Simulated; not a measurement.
## PtSe2 (Sudovikovite, P-3m1): in-plane stress against strain, fitted and tested on a withheld row

The database entry behind the starting cell has ideal inner coordinates that were not refined, so it need not match the best structure at ambient conditions.

System: PtSe2 (Sudovikovite, P-3m1), 2 Se and 1 Pt in the cell. From the study “PtSe2 (Sudovikovite, P-3m1) under biaxial strain in the (0001) plane, that of a and b”.

Method: DFT PBE+D3(BJ), scalar-relativistic, plane waves, PAW; PAW set soft_1. Settings shared by all rows: cutoff 420 eV. Spin-orbit coupling is left out, which can matter for the heavy elements here. Only the zone centre was solved, so an instability at another wavevector cannot show here.

Stress is positive in compression; energies are extrapolated to zero smearing, and E0 is that at rest; the edges not held and the atoms are relaxed in each cell; all runs use 15×15×10 k points and Methfessel-Paxton smearing of 0.2 eV.

Computed values, one withheld:

```tsv
strain (%)	in-plane stress (GPa)
-4	7.75
-3	5.90
-2	3.95
-1	1.96
0	0.00
1	-1.93
2	-3.79
3	-5.56
4	?
```

**Question.** What in-plane stress should the row at strain = 4 % hold? Fit a suitable law to the other rows.

**Law.** Hooke's law makes the stress proportional to the strain at first, and higher-order elasticity bends the line, so a cubic is fitted; stress is positive in compression. In symbols, σ = c0 + c1 x + c2 x² + c3 x³, x in %, with in-plane stress in GPa.

**Fit.** Least squares on 8 rows gives c0 = 0.0019697, c1 = -1.9597, c2 = 0.018193 and c3 = 0.0058586.

```tsv
strain (%)	computed	fit	computed − fit
-4	7.75	7.757	-0.007
-3	5.90	5.887	0.013
-2	3.95	3.947	0.003
-1	1.96	1.974	-0.014
0	0.00	0.002	-0.002
1	-1.93	-1.934	0.004
2	-3.79	-3.798	0.008
3	-5.56	-5.555	-0.005
```

The slope at zero strain gives a biaxial modulus of −100 c1 = 196 GPa in the (0001) plane, that of a and b.

**Prediction.** At strain = 4 % the law predicts -7.171 GPa. The computed value is -7.22 GPa, 0.049 below the prediction (0.7 % of it). The row lies beyond the fitted rows, so this is an extrapolation. The miss is 6 times the rms residual of the fit, 0.008.

Measured cost of this study's runs, whether or not they are used above (PBE+D3(BJ), PtSe2, 3 atoms, cutoff 420 eV), all on 4 threads of Intel Xeon at 2.50GHz (Skylake/Cascade Lake), shared host:

| run | k-mesh | runs | wall time |
| --- | --- | --- | --- |
| cell relaxation | 6×6×4 | 1 | 17 s |
| cell relaxation | 15×15×10 | 10 | 66 to 92 s each |
| DFPT phonons | 15×15×10 | 9 | 5.2 to 6.5 min each |

[Logs are printed without paths, hosts, clocks, repeated set-up lines and the standing remarks that a program may print on its own settings, such as how far it seeks lower states.]

[Hosts, paths, dates, database ids (printed as entryN), source tags and the programs' standing remarks are cut or masked in the printed files.]
